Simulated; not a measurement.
Entries from a set of simulations; values are calculated unless marked as measured.

```xyz
4
Lattice="4.685 0.000 0.000 -2.343 4.057 0.000 0.000 0.000 7.663" Properties=species:S:1:pos:R:3 pbc="T T T" subject="Lattice dynamics of AgI (Iodargyrite, P6_3mc)" method="DFT PBE, scalar-relativistic, plane waves, PAW" program="unnamed code" settings_of_one_run="cutoff 420 eV, 6×6×4 k-mesh, fixed occupations" cost="3 runs, 2 min in all on 8 threads of Intel Xeon at 2.70GHz, shared host (the runs of this entry)" notes="The database entry behind the starting cell is an old determination (1935). The program’s warnings: field response mesh resolution. With the field response the log warns that the k mesh is coarse for the force constants too, so the frequencies may not be converged. Spin-orbit coupling is left out, which can matter for the heavy elements here. These are harmonic frequencies at zero temperature: anharmonic shifts, linewidths and thermal expansion are left out." space_group_after_relaxation_within_0p01_a="P6_3mc" volume_per_atom="36.4 Å³" gap_on_the_k_mesh="1.37 eV" highest_optical_mode_at_the_zone_centre_no_lo_to_term="109 cm⁻¹" top_of_the_zone_centre_spectrum_with_the_field="109 cm⁻¹" lowest_optical_zone_centre_mode="21.1 cm⁻¹" mean_high_frequency_dielectric_constant="5.05" mean_static_dielectric_constant="7.31" largest_born_charge_third_of_the_trace="1.26 e" imaginary_modes_at_gamma_the_only_wavevector_solved="none"
Ag    2.343    1.352    4.810
Ag    0.000    2.705    0.978
I     2.343    1.352    0.018
I     0.000    2.705    3.850
```

[Logs are printed without paths, hosts, clocks, repeated set-up lines and the standing remarks that a program may print on its own settings, such as how far it seeks lower states.]

[Hosts, paths, dates, database ids (printed as entryN), source tags and the programs' standing remarks are cut or masked in the printed files.]
